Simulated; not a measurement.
# Magnetic state of MnS from several starts, part 2 of 2

Aim: find out whether MnS carries moments, and which collinear order costs least.

Plane-wave spin-polarised DFT; first run at PBEsol with U = 4 eV on Mn d; each input names its own settings.

So far, largest site moment (μB): step 2 (order 1, typed as ferro +) 4.49; step 3 (start 2: antiferro q=(0,1/2,1/2) +−) 4.47; step 4 (order 3, typed as antiferro q=(0,0,1/2) +−) 4.41.

The database entry behind the starting cell differs from later determinations by our own check (an axis about 0.2 % short against later determinations), so it need not match the best structure at ambient conditions.

## (5) Start 4: antiferro q=(0,1/2,1/2) +−

Level of this step: PBEsol with U = 4 eV on Mn d; plane-wave spin-polarised DFT, collinear, PAW, self-consistent single point; PAW set soft_1.

The same order again, its shells started from the orbital state of the lowest run.

The input, input.yaml:

```yaml
crystal:
  lattice:
    - [0.0, 2.6045, 2.6045]
    - [5.209, 0.0, 5.209]
    - [5.209, 2.6045, 2.6045]
  atoms:
    - { symbol: Mn, position: [0.0, 0.0, 0.0], spin: 4.5 }
    - { symbol: Mn, position: [0.0, 0.5, 0.0], spin: -4.5 }
    - { symbol: S, position: [0.5, 0.0, 0.5] }
    - { symbol: S, position: [0.5, 0.5, 0.5] }
magnetization:
  spin_polarized: true
kpoints:
  mp_grid: { grid: [10, 5, 10] }
hamiltonian:
  xc: pbesol
  hubbard:
    occupation_matrices:
      a0_more:
        matrix:
          - [0.9899, 0.0002, 0.0002, 0.0, -0.0004]
          - [0.0002, 0.9968, 0.0, 0.0003, 0.0]
          - [0.0002, 0.0, 0.9968, -0.0003, 0.0]
          - [0.0, 0.0003, -0.0003, 0.9899, 0.0]
          - [-0.0004, 0.0, 0.0, 0.0, 0.9968]
      a0_less:
        matrix:
          - [0.1243, -0.0006, -0.0006, 0.0, 0.0011]
          - [-0.0006, 0.0265, 0.0, -0.001, 0.0]
          - [-0.0006, 0.0, 0.0265, 0.001, 0.0]
          - [0.0, -0.001, 0.001, 0.1243, 0.0]
          - [0.0011, 0.0, 0.0, 0.0, 0.0265]
    sites:
      - { site: 0, l: d, u_eff: 4.0, starting_ns: [{ spin: up, occupation_matrix: a0_more }, { spin: down, occupation_matrix: a0_less }] }
      - { site: 1, l: d, u_eff: 4.0, starting_ns: [{ spin: up, occupation_matrix: a0_less }, { spin: down, occupation_matrix: a0_more }] }
    projectors: ortho-atomic
  pseudopotentials: { kind: paw, paw: { folder: soft_1 }, xc_functional: pbe }
scf:
  occupations: { method: fermi_dirac, width: 0.05 }
  lower_state_search: "off"
checkpoint:
  write: ground.run
  compress: false
  write_wavefunctions: false
  write_every: 100000
```

Started as:

```console
$ dft run input.yaml --threads 4 --pin off --max-ram 8192MiB --backend cpu --events-out ev --progress --plain --runs-dir out
```

Numbers of over 12 decimals in the logs are rounded to 6 here.

Output:

```text
[...]
Crystal: 4 atoms, lattice volume = 70.670 Å³
Basis set: ecut = 420 eV, 1393 PW (Γ)
Bands: 31, of which v1, the nominal top of the filled ones, is band 21 counted from 1 (20 counted from 0)
Symmetry: 2 space group operations
k-points: 252 of 500
[...]
Starting moments: Σ|m| = 9 μB on 2 of 4 sites
[...]
Free energy (F): -9507.306229 eV
[...]
Internal energy: -9507.306225 eV  (E = F + TS)
E sigma→0 (E₀):  -9507.306227 eV
Entropy (-TS):   -0.000004 eV (-0.001 meV/atom)
Fermi energy:    10.457070 eV
[...]
--- Specified on-site occupations, and those of the state reported ---
  electrons in the specified blocks: 10.5966 specified, 10.5382 found
[...]
Occupation matrices written to <dir>
[key lines of the parts left out:]
SCF converged after 11 iterations
Magnetization: 0.0000 μB (21.0000 up, 21.0000 down)
```

Elapsed: 8.7 s, on 4 threads of Arm Neoverse V1, shared host; peak memory 1 GiB; 33 s of CPU time.

The run ends antiferromagnetic, with moments up to 4.47 μB, 8.70 meV an atom below the first run in free energy.

It ends on the same state as the earlier run of this order.

## (6) Order 5, typed as ferro +

The same order again, its shells started from the orbital state of the lowest run.

input.yaml, as its differences from that of step 5:

```diff
@@ -3,8 +3,6 @@
     - [0.0, 2.6045, 2.6045]
-    - [5.209, 0.0, 5.209]
-    - [5.209, 2.6045, 2.6045]
+    - [2.6045, 0.0, 2.6045]
+    - [2.6045, 2.6045, 0.0]
   atoms:
     - { symbol: Mn, position: [0.0, 0.0, 0.0], spin: 4.5 }
-    - { symbol: Mn, position: [0.0, 0.5, 0.0], spin: -4.5 }
-    - { symbol: S, position: [0.5, 0.0, 0.5] }
     - { symbol: S, position: [0.5, 0.5, 0.5] }
@@ -13,3 +11,3 @@
 kpoints:
-  mp_grid: { grid: [10, 5, 10] }
+  mp_grid: { grid: [10, 10, 10] }
 hamiltonian:
@@ -34,3 +32,2 @@
       - { site: 0, l: d, u_eff: 4.0, starting_ns: [{ spin: up, occupation_matrix: a0_more }, { spin: down, occupation_matrix: a0_less }] }
-      - { site: 1, l: d, u_eff: 4.0, starting_ns: [{ spin: up, occupation_matrix: a0_less }, { spin: down, occupation_matrix: a0_more }] }
     projectors: ortho-atomic
```

Output:

```text
[...]
Crystal: 2 atoms, lattice volume = 35.335 Å³
Basis set: ecut = 420 eV, 701 PW (Γ)
Bands: 17, of which v1, the nominal top of the filled ones, is band 11 counted from 1 (10 counted from 0)
Symmetry: 4 space group operations
k-points: 282 of 1000
[...]
Starting moments: Σ|m| = 4.5 μB on 1 of 2 sites
[...]
Free energy (F): -4753.635710 eV
[...]
Internal energy: -4753.635706 eV  (E = F + TS)
E sigma→0 (E₀):  -4753.635708 eV
Entropy (-TS):   -0.000004 eV (-0.002 meV/atom)
Fermi energy:    10.482421 eV
[...]
--- Specified on-site occupations, and those of the state reported ---
  electrons in the specified blocks: 5.2983 specified, 5.2631 found
[...]
Occupation matrices written to <dir>
[key lines of the parts left out:]
SCF converged after 11 iterations
Magnetization: 5.0000 μB (13.0000 up, 8.0000 down)
```

Elapsed: 5.4 s, on 4 threads; peak memory 0.53 GiB.

The run ends ferromagnetic, with moments up to 4.49 μB.

It ends on the same state as the earlier run of this order.

## (7) Ranking

Lowest of the starts tried; no proof of the ground state. Ranking, by row:

| typed order | final state | order kept | energy over the lowest (meV an atom) | energy (meV a magnetic atom) | largest moment (μB) | net moment (μB a cell) | atoms |
| --- | --- | --- | --- | --- | --- | --- | --- |
| antiferro q=(0,0,1/2) +- | antiferromagnetic | yes | 0 | 0 | 4.408 | 0 | 4 |
| antiferro q=(0,1/2,1/2) +- | antiferromagnetic | yes | 18 | 36 | 4.469 | 0 | 4 |
| ferro + | ferromagnetic | yes | 26.7 | 53.41 | 4.492 | 5 | 2 |

## (8) Do the couplings give these energies?

Couplings from a run on the lowest state (constrained moments), the nearest shells, then any above a tenth of the largest J:

| pair | distance (Å) | mean J (meV) | range within the shell (meV) |
| --- | --- | --- | --- |
| Mn–Mn | 3.68 | -0.610 | 0.056 |
| Mn–Mn | 5.21 | -2.48 | 0 |
| Mn–Mn | 6.38 | -0.105 | 0.022 |
| Mn–Mn | 7.37 | -0.247 | 0.017 |
| Mn–Mn | 8.24 | -0.0853 | 0 |
| Mn–Mn | 9.02 | -0.0234 | 0 |
| Mn–Mn | 9.75 | 5.7e-4 | 0 |
| Mn–Mn | 10.42 | 0.0197 | 0 |

With E = −Σ J e·e over ordered pairs, summed pair by pair out to 11.05 Å, the orders cost (meV a magnetic atom):

| typed order | self-consistent | from the couplings |
| --- | --- | --- |
| antiferro q=(0,0,1/2) +- | 0.0 | 0.0 |
| antiferro q=(0,1/2,1/2) +- | 36.0 | 26.1 |
| ferro + | 53.4 | 42.1 |

## (9) Summary of results

* lowest state found: antiferromagnetic (typed antiferro q=(0,0,1/2) +−)
* largest site moment in that state: 4.41 μB
* net moment a cell in that state: 0 μB
* next state: antiferromagnetic, 36.0 meV a magnetic atom higher

What this shows: Of the runs that finished, the antiferromagnetic state from the start «antiferro q=(0,0,1/2) +−» lies lowest, with moments up to 4.41 μB, 36 meV a magnetic atom below the next, another antiferromagnetic state. The moments on Mn change by no more than 2 % between the orders, so they keep their size. The couplings rank the orders as the self-consistent runs do; the largest miss is 11.3 meV, on an order at 53.4 meV.

**Limits.** Only 3 distinct end states were reached, which is no proof of the ground state: further patterns and wavevectors are not in the ranking. The cell is a database entry; whether it is the phase that this substance takes at low temperature was not checked, so the results belong to this structure alone. The program's own search for lower states was off in the run that this rests on.

[Logs and program files are shortened in this print: banners, set-up blocks, solver, clock and traceback lines can be left out without a mark of their own.]

[Logs are printed without paths, hosts, clocks, repeated set-up lines and the standing remarks that a program may print on its own settings, such as how far it seeks lower states.]

[Hosts, paths, dates, database ids (printed as entryN), source tags and the programs' standing remarks are cut or masked in the printed files.]

[Where a cell is said to come from a database of computed structures, the database is the Materials Project.]
